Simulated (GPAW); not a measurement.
# MgTe: accuracy against cost in an optics calculation

Numerical settings are varied one series at a time, to find where the response of MgTe stops changing and what that costs.

Method: DFT, PBE, plane-wave PAW (GPAW data sets), scalar-relativistic, RPA, optical limit, in GPAW 26.7.0.

### Step 1. Set-up

Symmetry: F-43m, No. 216, cubic system. The conventional cell has a = 6.464 Å, b = 6.464 Å, c = 6.464 Å, α = 90.00°, β = 90.00°, γ = 90.00°. Nearest to Te lie 4 Mg at 2.80 Å. Nearest to Mg lie 4 Te at 2.80 Å. Farther neighbours and most contacts between anions are not listed.

### Step 2. Ground state

The self-consistent density comes first; it also tells whether there is a gap, which decides the occupations and the need for a Drude term.

File gs.py:

```python
from ase import Atoms
from ase.dft.bandgap import bandgap
from gpaw import GPAW, PW, FermiDirac

atoms = Atoms(['Te', 'Mg'],
              cell=[[0.000000000000, 3.231998823900, 3.231998823900],
                    [3.231998823900, 0.000000000000, 3.231998823900],
                    [3.231998823900, 3.231998823900, 0.000000000000]],
              scaled_positions=[[0.250000000000, 0.250000000000, 0.250000000000],
                                [0.000000000000, 0.000000000000, 0.000000000000]],
              pbc=[True, True, True])
atoms.calc = GPAW(mode=PW(500), xc='PBE', kpts={'size': (6, 6, 6), 'gamma': True},
                  occupations=FermiDirac(0.05), maxiter=150, txt='gs.txt')
print('energy (eV)', atoms.get_potential_energy())
print('Fermi level (eV)', atoms.calc.get_fermi_level())
print('valence electrons', atoms.calc.get_number_of_electrons())
print('gap (eV)', bandgap(atoms.calc, output=None)[0])
print('direct gap (eV)', bandgap(atoms.calc, direct=True, output=None)[0])
atoms.calc.write('gs.gpw')
```

Launch:

```bash
$ OMP_NUM_THREADS=1 python gs.py
```

Numbers of over 12 decimals in the logs are rounded to 6 here.

Log:

```text
__  _  _
 | _ |_)|_||  |
 |__||  | ||/\| - 26.7.0

Versions:
  Python: 3.12.14
  ASE:    3.29.0
  Numpy:  2.5.5
  Scipy:  1.18.1
  Libxc:  7.0.0

Input parameters:
  mode=PW(ecut=500.0),
  kpts=MonkhorstPack(size=(6, 6, 6), gamma=True),
  maxiter=150,
  occupations=Occupations(name='fermi-dirac', width=0.05, fixmagmom=False),
  xc=XC(name='PBE')

Diagonalizing LCAO Hamiltonian
Converting LCAO to pw mode

            Te
[...]
|          1 |       -39.906 |     2.000 |
|          2 |       -39.906 |     2.000 |
[...]
|         10 |         7.540 |     0.000 |
|         11 |         7.540 |     0.000 |

Gap: 2.432 eV
Transition (v -> c):
  (s=0, k=0, n=7, [0.00, 0.00, 0.00]) -> (s=0, k=0, n=8, [0.00, 0.00, 0.00])
No difference between direct/indirect transitions

--- standard output ---
energy (eV) -6.573533
Fermi level (eV) 3.045034
valence electrons 16.0
gap (eV) 2.431784
direct gap (eV) 2.431784
[key lines of the parts left out:]
Converged in 9 steps
Free energy:      -6.573533
dipole moment: (-13.662846, -13.662846, -13.662846)  # |e|*Ang
```

The job ended after 5.5 s (1 thread of Arm Neoverse V2, shared host; peak memory 0.14 GiB).

There is a gap, 2.43 eV on this mesh (points off the mesh can give less), so no carriers' term is needed.

### Step 3. Bands for the response

At the fixed density, many empty bands are solved on the mesh of the response, since the spectrum sums over them.

File nscf.py:

```python
from ase.dft.bandgap import bandgap
from gpaw import GPAW, FermiDirac

calc = GPAW('gs.gpw').fixed_density(kpts={'size': (9, 9, 9), 'gamma': True}, nbands=67, convergence={'bands': 61},
                                    occupations=FermiDirac(0.001), txt='nscf.txt')
print('gap (eV)', bandgap(calc, output=None)[0])
print('direct gap (eV)', bandgap(calc, direct=True, output=None)[0])
print('top band over the Fermi level (eV)', min(calc.get_eigenvalues(kpt=k)[60] for k in range(len(calc.get_ibz_k_points()))) - calc.get_fermi_level())
calc.write('full.gpw', mode='all')
```

Launch:

```bash
$ OMP_NUM_THREADS=1 python nscf.py
```

Log:

```text
Diagonalizing LCAO Hamiltonian
Converting LCAO to pw mode
convergence criteria:
- Maximum integral of absolute [eigenst]ate change: 4e-08 eV^2 / valence electron
maximum number of iterations: 150

SCF iterations
|iter     |      energy | eigst |  dens |
|iter:   1||             | +4.08 |       |
|iter:   2||             | +2.84 |       |
|iter:   3||             | +1.75 |       |
[...]
|iter:  17||             | -7.13 |       |
|iter:  18||             | -7.40 |       |
|iter:  19||             | -7.58c|       |
SCF steps: 19
  __  _  _
 | _ |_)|_||  |
 |__||  | ||/\| - 26.7.0

Versions:
  Python: 3.12.14
  ASE:    3.29.0
  Numpy:  2.5.5
  Scipy:  1.18.1
  Libxc:  7.0.0

Input parameters:
  mode=PW(ecut=500.0),
  convergence={'bands': 61},
  gpts=array([24, 24, 24]),
  kpts=MonkhorstPack(size=(9, 9, 9), gamma=True),
  maxiter=150,
  nbands=67,
  occupations=Occupations(name='fermi-dirac', width=0.001, fixmagmom=False),
  parallel={},
  xc=XC(name='PBE')

--- standard output ---
gap (eV) 2.431784
direct gap (eV) 2.431784
top band over the Fermi level (eV) 38.468275
```

It took 1.7 min on 1 thread; peak memory 0.22 GiB.

### Step 4. Dielectric function, RPA

Transitions between filled and empty bands, summed over the zone, give the optical response, so mesh, band count and broadening shape it.

The induced potential is part of this response.

File df.py:

```python
from gpaw.response.df import DielectricFunction

df = DielectricFunction('full.gpw', frequencies={'type': 'nonlinear', 'domega0': 0.03, 'omega2': 8},
                        ecut=60,
                        eta=0.15,
                        nbands=61,
                        txt='df.txt')
for direction in ['x']:
    df.get_dielectric_function(xc='RPA', direction=direction, filename=f'df_{direction}.csv')
```

Launch:

```bash
$ OMP_NUM_THREADS=1 python df.py
```

Log:

```text
Using integrator: PointIntegrator
NonLinearFrequencyDescriptor(from 0.000 to 120.724 eV, 556 points)
Nonperiodic BCs:  [False False False]
Using integrator: PointIntegrator
NonLinearFrequencyDescriptor(from 0.000 to 120.724 eV, 556 points)
Nonperiodic BCs:  [False False False]

Calculating chi0 body with:
    Ground state adapter containing:
    Number of spins: 1
    Number of kpoints: 729
    Number of irreducible kpoints: 35
    Number of completely occupied states: 8
    Number of partially occupied states: 8

    Linear response parametrization:
    q_c: [0.0, 0.0, 0.0]
[...]
Calculating chi0 optical extensions with:
    Ground state adapter containing:
    Number of spins: 1
    Number of kpoints: 729
    Number of irreducible kpoints: 35
    Number of completely occupied states: 8
    Number of partially occupied states: 8

    Linear response parametrization:
    Number of frequency points: 556
    Planewave cutoff: 60.0
    Number of bands: 61
    Number of planewaves: 65
    Broadening (eta): 0.15
Integrating chi0 head and wings.

Symmetries of q_c:
    Direct symmetries (Uq -> q): 24
    Indirect symmetries (TUq -> q): 24
In total 48 allowed symmetries.

35 groups of equivalent kpoints. 95.198903% reduction.

Integral kind: spectral function wings
```

Elapsed: 10 s, on 1 thread; peak memory 0.32 GiB.

Values under the direct gap are tails of Lorentzian lines. Table of Im ε, E ∥ x by photon energy; read off at these points:

```tsv
photon energy (eV)	Im ε, E ∥ x
0.00	0
0.50	0.0250
1.00	0.0549
1.50	0.0987
2.00	0.194
2.50	0.609
3.00	1.57
3.50	2.72
4.00	4.90
4.50	8.30
4.70	9.99
5.00	8.23
5.50	6.06
6.00	4.95
6.50	4.92
7.00	3.87
7.50	3.13
8.00	2.61
8.50	2.35
9.00	1.87
9.50	1.43
10.00	1.15
10.50	1.08
11.00	0.748
11.50	0.468
12.00	0.536
12.50	0.440
13.00	0.430
13.50	0.372
14.00	0.376
14.50	0.342
```

The Im ε, E ∥ x has its highest peak at 4.70 eV. 

### Step 5. K-mesh of the sum at mesh points

A plain sum over mesh points converges slowly, because sharp features of the joint density of states are sampled at few places.

Edit df.py of step 4 so:

```diff
@@ -5,3 +5,3 @@
                         eta=0.15,
-                        nbands=61,
+                        nbands=41,
                         txt='df.txt')
```

Each run of this series follows a band step on its own mesh, and only the first axis is run.

```tsv
k-mesh of the sum at mesh points	electronic dielectric constant ε∞, mean over x, y and z (by symmetry where fewer were run)	against the last (%)	curve against the last (%)	time	memory (GiB)
4×4×4	5.945	+20.28	55.8	19 s	0.3
5×5×5	5.342	+8.07	38.7	22 s	0.3
7×7×7	4.994	+1.04	19.9	42 s	0.31
9×9×9	4.943	+0.00	0.0	1.9 min	0.32
```

The curve's departure is the area between Im ε of a run and of the last, over the area under the last, as far as both reach. Times are for 1 thread of Arm Neoverse V2, shared host, the bands' step included.

The Im ε has structure finer than the step of the table below, so its rows give means over 0.25 eV, whole bins alone (the curve runs from 0 to 15.0 eV). Peaks (eV: height): 4×4×4 2.432: 4.33, 3.721: 14.7, 4.793: 19.0, 6.125: 7.12, 8.147: 4.93; 7×7×7 4.516: 13.9, 6.021: 6.98; 9×9×9 4.700: 9.99.

The runs together. Im ε against photon energy; means over each step:

```tsv
photon energy (eV)	4×4×4	7×7×7	9×9×9
0.25	0.0212	0.0129	0.0123
0.50	0.0439	0.0265	0.0251
0.75	0.0699	0.0414	0.0390
1.00	0.102	0.0588	0.0551
1.25	0.146	0.0801	0.0743
1.50	0.212	0.109	0.0991
1.75	0.335	0.152	0.135
2.00	0.649	0.241	0.197
2.25	2.04	0.551	0.377
2.50	3.48	0.868	0.589
2.75	1.40	0.621	0.678
3.00	1.20	1.04	1.45
3.25	2.06	2.51	1.59
3.50	6.55	3.08	2.85
3.75	12.4	4.58	3.90
4.00	6.03	4.43	5.12
4.25	4.87	6.84	8.12
4.50	11.3	12.6	8.56
4.75	18.0	8.46	9.63
5.00	10.6	5.43	8.29
5.25	3.85	5.97	7.31
5.50	2.83	5.60	6.16
5.75	2.62	6.12	5.43
6.00	5.60	6.86	4.95
6.25	4.83	6.12	5.25
6.50	2.71	5.49	5.00
6.75	3.15	4.23	4.99
7.00	2.87	4.41	3.94
7.25	2.22	3.67	3.81
7.50	1.96	2.83	3.21
7.75	2.28	2.09	3.12
8.00	3.67	2.30	2.65
8.25	4.64	2.72	2.28
8.50	3.88	2.33	2.31
8.75	4.11	2.21	2.04
9.00	3.00	1.98	1.86
9.25	2.16	1.75	1.54
9.50	0.996	1.50	1.42
9.75	0.606	1.42	1.30
10.00	0.877	1.02	1.15
10.25	1.49	1.04	1.09
10.50	0.722	1.09	1.05
10.75	0.385	0.810	0.861
11.00	0.352	0.655	0.744
11.25	0.560	0.585	0.620
11.50	0.700	0.557	0.486
11.75	0.306	0.494	0.506
12.00	0.209	0.472	0.528
12.25	0.285	0.452	0.477
12.50	0.461	0.449	0.450
12.75	0.512	0.493	0.479
13.00	0.409	0.520	0.437
13.25	0.467	0.464	0.419
13.50	0.499	0.362	0.378
13.75	0.407	0.351	0.368
14.00	0.402	0.382	0.374
14.25	0.354	0.433	0.346
14.50	0.332	0.337	0.347
14.75	0.532	0.300	0.397
```

The last two runs still differ by 1.0 %, so the k-mesh of the sum at mesh points isn't converged to 1 % within this series. The curve still moves by 20 % between the last two runs.

### Step 6. Number of bands

Each empty band adds transitions at higher energy and a little to the static response.

Edit df.py of step 5 so:

```diff
@@ -5,3 +5,3 @@
                         eta=0.15,
-                        nbands=41,
+                        nbands=12,
                         txt='df.txt')
```

The other runs of the series differ from it in this setting alone.

```tsv
number of bands	electronic dielectric constant ε∞, mean over x, y and z (by symmetry where fewer were run)	against the last (%)	time	memory (GiB)
12 bands	4.843	-2.01	1.8 min	0.3
16 bands	4.898	-0.91	1.8 min	0.3
24 bands	4.919	-0.48	1.8 min	0.31
40 bands	4.934	-0.18	1.8 min	0.31
61 bands	4.943	+0.00	1.9 min	0.32
```

Times are for 1 thread of Arm Neoverse V2, shared host, the bands' step included.

The runs together. Im ε against photon energy; read off at these points:

```tsv
photon energy (eV)	12 bands	24 bands	61 bands
0.00	0	0	0
0.20	0.00965	0.00970	0.00977
0.40	0.0196	0.0197	0.0198
0.60	0.0300	0.0302	0.0304
0.80	0.0414	0.0417	0.0420
1.00	0.0542	0.0545	0.0549
1.20	0.0690	0.0694	0.0699
1.40	0.0868	0.0874	0.0880
1.60	0.110	0.110	0.111
1.80	0.141	0.142	0.143
2.00	0.191	0.192	0.194
2.20	0.301	0.302	0.304
2.40	0.596	0.598	0.601
2.60	0.539	0.542	0.545
2.80	0.723	0.728	0.733
3.00	1.55	1.56	1.57
3.20	1.44	1.45	1.46
3.40	2.02	2.04	2.06
3.60	3.76	3.81	3.85
3.68	4.20	4.25	4.28
3.80	3.54	3.59	3.62
4.00	4.73	4.84	4.90
```

From 16 bands on, the result stays within 1 % of the last run, at 95 % of its time.

### Step 7. Local-field cutoff

This series holds local fields. The dielectric matrix grows with this cutoff, and its cost grows faster.

File df.py:

```python
from gpaw.response.df import DielectricFunction

df = DielectricFunction('full.gpw', frequencies={'type': 'nonlinear', 'domega0': 0.03, 'omega2': 8},
                        ecut=10,
                        eta=0.15,
                        nbands=61,
                        txt='df.txt')
for direction in ['x']:
    df.get_dielectric_function(xc='RPA', direction=direction, filename=f'df_{direction}.csv')
```

The other runs of the series differ from it in this setting alone.

```tsv
local-field cutoff	electronic dielectric constant ε∞, mean over x, y and z (by symmetry where fewer were run)	against the last (%)	main peak (eV)	curve against the last (%)	time	memory (GiB)
10 eV	5.943	+20.46	4.66	28.4	1.8 min	0.21
20 eV	5.069	+2.74	4.67	5.4	1.8 min	0.22
40 eV	4.972	+0.78	4.69	1.0	1.9 min	0.27
60 eV	4.943	+0.18	4.70	0.2	1.9 min	0.32
100 eV	4.934	+0.02	4.70	0.0	2 min	0.93
150 eV	4.934	+0.00	4.70	0.0	2.2 min	2.2
```

Times are for 1 thread of Arm Neoverse V2, shared host, the bands' step included.

The runs together. Im ε against photon energy; read off at these points:

```tsv
photon energy (eV)	10 eV	60 eV	150 eV
0.00	0	0	0
0.50	0.0327	0.0250	0.0249
1.00	0.0716	0.0549	0.0547
1.50	0.128	0.0987	0.0984
2.00	0.244	0.194	0.193
2.50	0.711	0.609	0.606
3.00	1.87	1.57	1.56
3.50	3.55	2.72	2.70
4.00	7.15	4.90	4.87
4.50	12.0	8.30	8.26
4.65	13.8	9.84	9.80
4.70	13.6	9.99	9.96
5.00	10.9	8.23	8.21
5.50	8.34	6.06	6.06
6.00	7.95	4.95	4.95
6.50	6.49	4.92	4.92
7.00	4.02	3.87	3.88
7.50	3.15	3.13	3.13
8.00	2.21	2.61	2.61
8.50	1.99	2.35	2.35
9.00	1.50	1.87	1.87
9.50	1.17	1.43	1.43
10.00	0.930	1.15	1.15
10.50	0.797	1.08	1.08
11.00	0.562	0.748	0.748
11.50	0.415	0.468	0.468
12.00	0.517	0.536	0.535
12.50	0.469	0.440	0.439
13.00	0.430	0.430	0.430
13.50	0.397	0.372	0.372
14.00	0.416	0.376	0.376
14.50	0.436	0.342	0.342
```

From 40 eV on, the result stays within 1 % of the last run, at 82 % of its time. The whole curve is within 5 % from 40 eV on. The first run holds no local fields at all, since the cutoff lies under the shortest reciprocal vector.

### Step 8. Results

| Quantity | Value |
| --- | --- |
| k-mesh of the sum at mesh points | not converged (4.943, 1.9 min) |
| number of bands | 16 bands (4.898, 1.8 min) |
| local-field cutoff | 40 eV (4.972, 1.9 min) |

**Reading.** Settings that hold the static response within 1 %: local-field cutoff: 40 eV; number of bands: 16 bands. Not converged here: k-mesh of the sum at mesh points. The static response is most sensitive to the local-field cutoff, where the cheapest run is off by 20.5 %. For the whole curve within 5 %: local-field cutoff: 40 eV. Converging each setting alone doesn't prove that they hold together. Convergence concerns the numerics only. Excitons and phonon-assisted transitions are missing; PBE gaps are as a rule too small, which pulls the onset down and ε∞ up. Spin-orbit coupling is left out although heavy atoms are present. The sum runs over mesh points, so small or evenly spaced maxima can still be ripples of the mesh.

[Machine, clock and banner lines and Python warnings are left out of the logs.]

[Logs are printed without paths, hosts, clocks, repeated set-up lines and the standing remarks that a program may print on its own settings, such as how far it seeks lower states.]

[Hosts, paths, dates, database ids (printed as entryN), source tags and the programs' standing remarks are cut or masked in the printed files.]
